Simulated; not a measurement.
# PbI2 (P-3m1): spin-orbit coupling beyond the local functionals

Aim: the spin-orbit change of the gap of PbI2 (P-3m1).

Program: the unnamed code. Level of theory: density functionals with and without spin-orbit coupling, plane waves, PAW. Results are calculated unless marked as measured.

**1. Set-up**

It takes space group P-3m1 (No. 164, trigonal). Conventional cell: a = 4.555 Å, b = 4.555 Å, c = 6.977 Å, α = 90.00°, β = 90.00°, γ = 120.00°. Pb has 6 I at 3.21 Å nearest. I has 3 Pb at 3.21 Å nearest. Farther neighbours and most contacts between anions are not listed.

As a file:

```cif
data_structure
_symmetry_space_group_name_H-M 'P 1'
_symmetry_Int_Tables_number 1
_cell_length_a 4.5550
_cell_length_b 4.5550
_cell_length_c 6.9770
_cell_angle_alpha 90.000
_cell_angle_beta 90.000
_cell_angle_gamma 120.000
_cell_volume 125.36
loop_
_atom_site_label
_atom_site_type_symbol
_atom_site_fract_x
_atom_site_fract_y
_atom_site_fract_z
_atom_site_occupancy
Pb1 Pb 0.00000 0.00000 0.00000 1
I2 I 0.33333 0.66667 0.26500 1
I3 I 0.66667 0.33333 0.73500 1
```

The cell and positions come from the Crystallography Open Database and are kept as given unless a step says otherwise. Spin-orbit coupling is left out unless a step names it. The default PAW set here is soft_2. Its files were made with PBE.

**2. HSE06, 6×6×2 mesh**

This step: DFT, HSE06, plane waves, PAW.

File input.yaml:

```yaml
crystal:
  lattice:
    - [4.555, 0.0, 0.0]
    - [-2.2775, 3.9447457142, 0.0]
    - [0.0, 0.0, 6.977]
  atoms:
    - { symbol: Pb, position: [0.0, 0.0, 0.0] }
    - { symbol: I, position: [0.3333333333, 0.6666666667, 0.265] }
    - { symbol: I, position: [0.6666666667, 0.3333333333, 0.735] }
kpoints:
  mp_grid: { grid: [6, 6, 2] }
  band_path:
    path:
      - [0.0, 0.0, 0.0]
      - [0.5, 0.0, 0.0]
      - [0.33333333, 0.33333333, 0.0]
      - [0.0, 0.0, 0.5]
      - [0.5, 0.0, 0.5]
      - [0.33333333, 0.33333333, 0.5]
    npoints: 1
hamiltonian:
  xc: hse06
scf:
  occupations: { method: fixed }
  n_extra_bands: 5
output:
  eigenvalues: true
```

Launch:

```console
$ dft run input.yaml --threads 3 --pin off --max-ram 92160MiB --backend cuda --events-out ev --progress --plain --runs-dir out --devices 1 --max-vram 13GiB
```

Numbers of over 12 decimals in the logs are rounded to 6 here.

What it wrote:

```text
scf.n_extra_bands = 5 over 24 filled bands (N_el = 48.0): the run solves 29 bands
GPUs: using 1 of 1 available (devices: 1).
Engine: dft, x86_64-unknown-linux-gnu
Pseudopotentials: kind: paw
Pseudopotential: Pb, paw, valence charge 14, recommended cutoff 420 eV (normal), Pb.paw
Pseudopotential: I, paw, valence charge 17, recommended cutoff 420 eV (normal), I.paw
Functional definition: HSE06
  parameter a = 0.25
  parameter omega = 0.11/bohr
  exchange = pbe_x - a*pbe_x_sr(omega) + a*exact_x_sr(omega)
  correlation = pbe_c
davidson cushion auto → on  (no smearing: the cushion is to keep the highest requested band from converging to the state above it; pin scf.eigensolver.cushion to override)
device memory: the entry about to start is reckoned to put 1.0 GiB on a device that reports 48.2 GiB free (of which the cap on the GPU budget leaves the run 13.0 GiB)
GPU FFT provider: cuFFT
GPU libraries: cuBLAS 13.8.2, cuFFT 12.4.0, cuSOLVER 12.3.4
Crystal: 3 atoms, lattice volume = 125.365 Å³
Basis set: ecut = 420 eV, 2453 PW (Γ)
Bands: 29, of which v1, the nominal top of the filled ones, is band 24 counted from 1 (23 counted from 0)
Symmetry: 12 space group operations
Space group: P-3m1 (ITA 164), of the structure as read, at distance tolerance 5.0e-5 Å
k-points: 14 of 72
Non-local potential: Pb, projectors of the file, l = 0: 2, l = 1: 2, l = 2: 2, l = 3: 2
Non-local potential: I, projectors of the file, l = 0: 2, l = 1: 2, l = 2: 2, l = 3: 2
PAW form: soft (Blöchl's): semilocal exchange-correlation on the pseudo side does not see the compensation charge
PAW frozen core: Pb, regenerated for the run's functional, and the local potential with it (the file was generated under x = pbe(κ = 0.804, μ = 0.219515), c = pbe(β = 0.066725))
PAW frozen core: I, regenerated for the run's functional, and the local potential with it (the file was generated under x = pbe(κ = 0.804, μ = 0.219515), c = pbe(β = 0.066725))
PAW one-centre angular grid: Pb, 590 points (default); XC on 64 Gauss nodes
PAW one-centre angular grid: I, 590 points (default); XC on 96 Gauss nodes
Initial density: superposition of atomic densities (neutral atoms: chi_scale 0, normalization atom), corrected by the library's trained network
Initial wavefunctions: pseudopotential atomic-orbital guess
GPU buffer pool allocated for 49152 grid points (all kernels)
GPU transforms: local potential and band sums: pruned to the plane-wave sphere, on 30×32×48
Functional: x = pbe(κ = 0.804, μ = 0.219515), c = pbe(β = 0.066725), warm-up for x = pbe(κ = 0.804, μ = 0.219515) + 0.25 (exact − pbe) at short range (hse, ω = 0.207870 Å⁻¹), c = pbe(β = 0.066725); HSE06 as pw.x's `hse` composes it (authors' and Libxc's form: `xc: wpbeh`)
[...]
GPU buffer pool allocated for 49152 grid points (all kernels)
GPU transforms: local potential and band sums: pruned to the plane-wave sphere, on 30×32×48
Exchange kernel: α = 0.2500, screened, ω = 0.2079 Å⁻¹, Wigner–Seitz truncation, v(0) = 1036.5319 eV·Å³, q-mesh 6×6×2, nearest image of the exchange supercell L = 13.95 Å, pair-density grid 24×24×32, without the augmentation charges, whose exchange is taken in its separable form by FFT convolution over the k-point mesh (sized by the pseudopotential files, 27×27×48 at the most), smooth part of the exact exchange by density-matrix convolution in up to 4.28 GiB of GPU memory as planned if the GPU has room (build and FFT work areas not counted)
Frozen-core exchange: fock
SCF iter   1: F=—  HF=-26947.231812 eV  |F-HF|=—  |Δ(HF+E_count)|=         —  Δρ=2.93e-5  dr2=1.67e-6  ethr=2.55e-7  ⟨swp⟩=2.7  Hψ=909  notcnv=0
preconditioner: auto → none  [insulator: Δε(μ)=2.918 eV  Ē_g=15.071 eV  n_scr=22 (ndim 8)  ℏωp=17.5 eV  f_vac=0.123]
iter 2 solved again at ethr=1.23e-10 eV; its pass at ethr=3.10e-9 eV (dr2=5.89e-8 eV) is discarded
SCF iter   2: F=-26947.231812 eV  HF=-26947.231812 eV  |F-HF|=2.22e-9  |Δ(HF+E_count)|=   1.40e-7  Δρ=1.07e-5  dr2=9.18e-8  ethr=1.23e-10  ⟨swp⟩=3.0  Hψ=2394  notcnv=0
SCF 3 converged in 2 iterations: F = -26947.231812 eV  dr2 = 9.18e-8
hybrid outer 2: dexx = +2.711e-7 eV, tail = 2.68e-7 eV, Δε = 2.92e-3 eV (about 4.17e-4 eV left of the loop's levels)
device memory: the entry about to start is reckoned to put 0.6 GiB on a device that reports 45.5 GiB free (of which the cap on the GPU budget leaves the run 13.0 GiB)
NSCF: frozen V_eff on 6 k-points
hybrid SCF converged: 2 outer / 10 inner (+2 warm-up), last move |dexx| = 2.71e-7 eV, tail = 2.68e-7 eV
Stability not checked: this state was not tested for a lower state beside it, because the functional holds exact exchange (a hybrid, or Hartree-Fock), whose exchange loop this test does not read (fock_operator; see scf.lower_state_search)
Free energy (F): -26947.231812 eV
Frozen-core exchange: fock
Harris-Foulkes:  -26947.231812 eV  (|F-HF|=2.22e-9)
Internal energy: -26947.231812 eV  (E = F + TS)
E sigma→0 (E₀):  -26947.231812 eV
Fermi energy:    4.665567 eV
--- Per-component energies (eV) ---
  E_band       = -969.132366
  E_kinetic    = 663.222965
  E_local      = -5491.814811  (includes V_loc(G=0)·N_el)
  E_nonlocal   = 167.299311
  E_hartree    = 2672.105309
  E_xc         = -382.541473
  E_vxc        = -312.086659  (∫ρ·V_xc dr)
  E_exx        = -131.659050  (= α·E_x^exact, valence–valence)
  E_paw        = -20011.774582  (= ΣΔE_a)
  E_vpaw       = -1076.638403  (= ΣTr[D̂ρ^β])
  E_aug_tail   = 0.000035  (compensation charges beyond the density's cutoff)
  E_ewald      = -4431.685384
  E_core_change = -0.384130  (= ΣΔE_core)
  E_smearing   = -0.000000  (= −TS)
  E_closure    = -0.000000  (closes the sum)
  Σ components = -26947.231812   (vs F -26947.231812, Δ=3.64e-12)
--- Band table (eV; the first three rows and the last of 14) ---
  k-point 0: bands = [... 20 lower, 3.4620, 3.5404, 3.5404, 3.8094, 7.8138, 8.7406, 8.7406, 11.8942, ... 1 higher]
  k-point 1: bands = [... 20 lower, 3.3070, 3.7304, 3.7304, 4.6656, 7.5830, 8.5390, 8.5390, 11.8891, ... 1 higher]
  k-point 2: bands = [... 20 lower, 2.9768, 3.7495, 3.8741, 4.3979, 8.1939, 8.6497, 8.9179, 11.8361, ... 1 higher]
  k-point 13: bands = [... 20 lower, 1.6805, 3.7201, 3.7201, 4.5648, 8.7711, 8.7711, 9.6222, 12.5297, ... 1 higher]
```

Elapsed: 21 s, on 1 × NVIDIA H100 80GB HBM3 (shared by 6 runs) with 3 threads of AMD EPYC 7R13 (Zen 3), shared host; peak memory 1.5 GiB.

Reading the cycles: dr2 is the Hartree energy of the density residual (eV), the measure of convergence; HF is the Harris–Foulkes estimate of the energy, which meets the free energy F at convergence.

This step gave:

```
gap                     : 2.917 eV
valence top at          : A
conduction bottom at    : A
least direct gap        : 2.917 eV
exact-exchange fraction : 0.25
```

The gap is direct, at (0.000, 0.000, 0.500).

**3. HSE06+SOC, 6×6×2 mesh**

Spin-orbit coupling can split or shift the edges; a non-collinear run measures by how much.

This step: DFT, HSE06 with spin-orbit coupling, plane waves, PAW.

input.yaml: that of step 2 with these lines changed.

```diff
@@ -24,4 +24,11 @@
   occupations: { method: fixed }
-  n_extra_bands: 5
+  n_extra_bands: 10
+magnetization:
+  noncollinear: true
+  spin_orbit: true
 output:
   eigenvalues: true
+  write_density: true
+  write_potential: true
+  elf: true
+  volumetric_format: npy
```

What it wrote:

```text
[...]
GPUs: using 1 of 1 available (devices: 1).
[...]
non-collinear run that drives no moment, with spin-orbit: no starting moment large enough to seed its density (crystal.atoms[].spin), no starting occupations that ask for one, no magnetisation constraint and no magnetic field, so the semilocal B_xc is pinned to zero
[...]
GPU FFT provider: cuFFT
GPU libraries: cuBLAS 13.8.2, cuFFT 12.4.0, cuSOLVER 12.3.4
Crystal: 3 atoms, lattice volume = 125.365 Å³
Basis set: ecut = 420 eV, 2453 PW (Γ)
Bands: 58, of which v1, the nominal top of the filled ones, is band 48 counted from 1 (47 counted from 0)
Symmetry: 12 space group operations + 12 with time reversal
[...]
k-points: 14 of 72
Projection manifold: j_resolved (fully-relativistic pseudo-atomic orbitals)
[...]
GPU buffer pool allocated for 49152 grid points (all kernels)
[...]
SCF iter   5: F=-26978.755496 eV  HF=-26978.755488 eV  |F-HF|=7.81e-6  |Δ(HF+E_count)|=   3.86e-4  Δρ=2.22e-4  dr2=3.11e-5  dr2_m=0.00e0 (ungated)  ethr=1.02e-6  |M|=0.00e0 ∫|m|=0.00e0 μB  |m|>n=0.0e0 m-floor=0.0e0 τ_xc=0.0e0  ⟨swp⟩=4.2  Hψ=2413  notcnv=0  defer=2
SCF 1 stopped early in 5 iterations: F = -26978.755496 eV  dr2 = 3.11e-5
[...]
GPU FFT provider: cuFFT
GPU libraries: cuBLAS 13.8.2, cuFFT 12.4.0, cuSOLVER 12.3.4
Projection manifold: j_resolved (fully-relativistic pseudo-atomic orbitals)
[...]
GPU buffer pool allocated for 49152 grid points (all kernels)
[...]
Frozen-core exchange: fock
SCF iter   1: F=—  HF=-26953.447374 eV  |F-HF|=—  |Δ(HF+E_count)|=         —  Δρ=3.59e-3  dr2=2.86e-2  dr2_m=0.00e0 (ungated)  ethr=6.48e-7  |M|=0.00e0 ∫|m|=0.00e0 μB  |m|>n=0.0e0 m-floor=0.0e0 τ_xc=0.0e0  β_m=0.30  ⟨swp⟩=8.3  Hψ=4336  notcnv=0
[...]
SCF iter   5: F=-26953.446670 eV  HF=-26953.446672 eV  |F-HF|=1.46e-6  |Δ(HF+E_count)|=   9.18e-5  Δρ=4.45e-5  dr2=3.02e-6  dr2_m=0.00e0 (ungated)  ethr=3.78e-8  |M|=0.00e0 ∫|m|=0.00e0 μB  |m|>n=0.0e0 m-floor=0.0e0 τ_xc=0.0e0  ⟨swp⟩=4.1  Hψ=2666  notcnv=0
SCF 2 stopped early in 5 iterations: F = -26953.446670 eV  dr2 = 3.02e-6
[...]
hybrid outer 1: dexx = +8.336e-3 eV, tail = 3.27e-5 eV
GPU FFT provider: cuFFT
GPU libraries: cuBLAS 13.8.2, cuFFT 12.4.0, cuSOLVER 12.3.4
Projection manifold: j_resolved (fully-relativistic pseudo-atomic orbitals)
GPU buffer pool allocated for 49152 grid points (all kernels)
[...]
Frozen-core exchange: fock
SCF iter   1: F=—  HF=-26953.446443 eV  |F-HF|=—  |Δ(HF+E_count)|=         —  Δρ=3.04e-5  dr2=1.73e-6  dr2_m=0.00e0 (ungated)  ethr=3.40e-7  |M|=0.00e0 ∫|m|=0.00e0 μB  |m|>n=0.0e0 m-floor=0.0e0 τ_xc=0.0e0  β_m=0.30  ⟨swp⟩=2.9  Hψ=1820  notcnv=0
[...]
SCF iter   3: F=-26953.446443 eV  HF=-26953.446443 eV  |F-HF|=4.32e-9  |Δ(HF+E_count)|=   7.29e-8  Δρ=4.09e-6  dr2=5.57e-8  dr2_m=0.00e0 (ungated)  ethr=2.87e-11  |M|=0.00e0 ∫|m|=0.00e0 μB  |m|>n=0.0e0 m-floor=0.0e0 τ_xc=0.0e0  ⟨swp⟩=3.1  Hψ=4251  notcnv=0
SCF 3 converged in 3 iterations: F = -26953.446443 eV  dr2 = 5.57e-8
[...]
NSCF: frozen V_eff on 6 k-points
[...]
Magnetization: |M| = 0.0000 μB,  M = (+0.0000, +0.0000, +0.0000) μB
Absolute magnetization: 0.0000 μB (∫|m|)
  site 0: m = (+0.0000, +0.0000, +0.0000) μB, |m| = 0.0000 μB  (R = 1.33 Å)
  site 1: m = (+0.0000, +0.0000, +0.0000) μB, |m| = 0.0000 μB  (R = 1.33 Å)
  site 2: m = (+0.0000, +0.0000, +0.0000) μB, |m| = 0.0000 μB  (R = 1.33 Å)
Free energy (F): -26953.446443 eV
Frozen-core exchange: fock
[...]
Internal energy: -26953.446443 eV  (E = F + TS)
E sigma→0 (E₀):  -26953.446443 eV
Fermi energy:    4.829012 eV
[...]
--- Band table (eV; the first three rows and the last of 14) ---
  k-point 0: bands = [... 44 lower, 3.8739, 3.8739, 4.0944, 4.0944, 7.0561, 7.0561, 8.6106, 8.6106, ... 6 higher]
  k-point 1: bands = [... 44 lower, 4.0735, 4.0735, 4.8290, 4.8290, 6.8749, 6.8749, 8.3943, 8.3943, ... 6 higher]
  k-point 2: bands = [... 44 lower, 4.1177, 4.1177, 4.5482, 4.5482, 7.4180, 7.4180, 8.8189, 8.8189, ... 6 higher]
  k-point 13: bands = [... 44 lower, 3.7794, 3.7794, 4.6539, 4.6539, 8.0853, 8.0853, 9.0754, 9.0754, ... 6 higher]
```

Wall time 96 s (1 × NVIDIA H100 80GB HBM3 (shared by 6 runs) with 3 threads); peak memory 2.2 GiB.

Numbers from this step:

```yaml
gap: 2.046 eV
valence_top_at: A
conduction_bottom_at: A
least_direct_gap: 2.046 eV
exact_exchange_fraction: 0.25
```

The gap stands −0.87 eV against HSE06.

**4. Together**

Times are wall times on 1 × NVIDIA H100 80GB HBM3 (shared by 6 runs) with 3 threads of AMD EPYC 7R13 (Zen 3), shared host. The host was busy with other work, so they are no guide to cost.

```tsv
level	gap (eV)	with coupling (eV)	change (eV)	time	with coupling
HSE06	2.92	2.05	−0.87	21 s	96 s
```

**5. Results**

```
HSE06     : 2.92 eV
HSE06+SOC : 2.05 eV
```

What this shows: Spin-orbit coupling changes the gap by −0.87 eV and the least direct gap by −0.87 eV.

[Paths, hosts, dates, memory and timing lines, banners, echoed tables and standing remarks are left out of the program output.]

[Logs are printed without paths, hosts, clocks, repeated set-up lines and the standing remarks that a program may print on its own settings, such as how far it seeks lower states.]

[Runs of the session that timed out or met a known fault of the program may be left out.]

[Cells called generated may have been cut or substituted from an entry of the Crystallography Open Database or the Materials Project.]

[Hosts, paths, dates, database ids (printed as entryN), source tags and the programs' standing remarks are cut or masked in the printed files.]
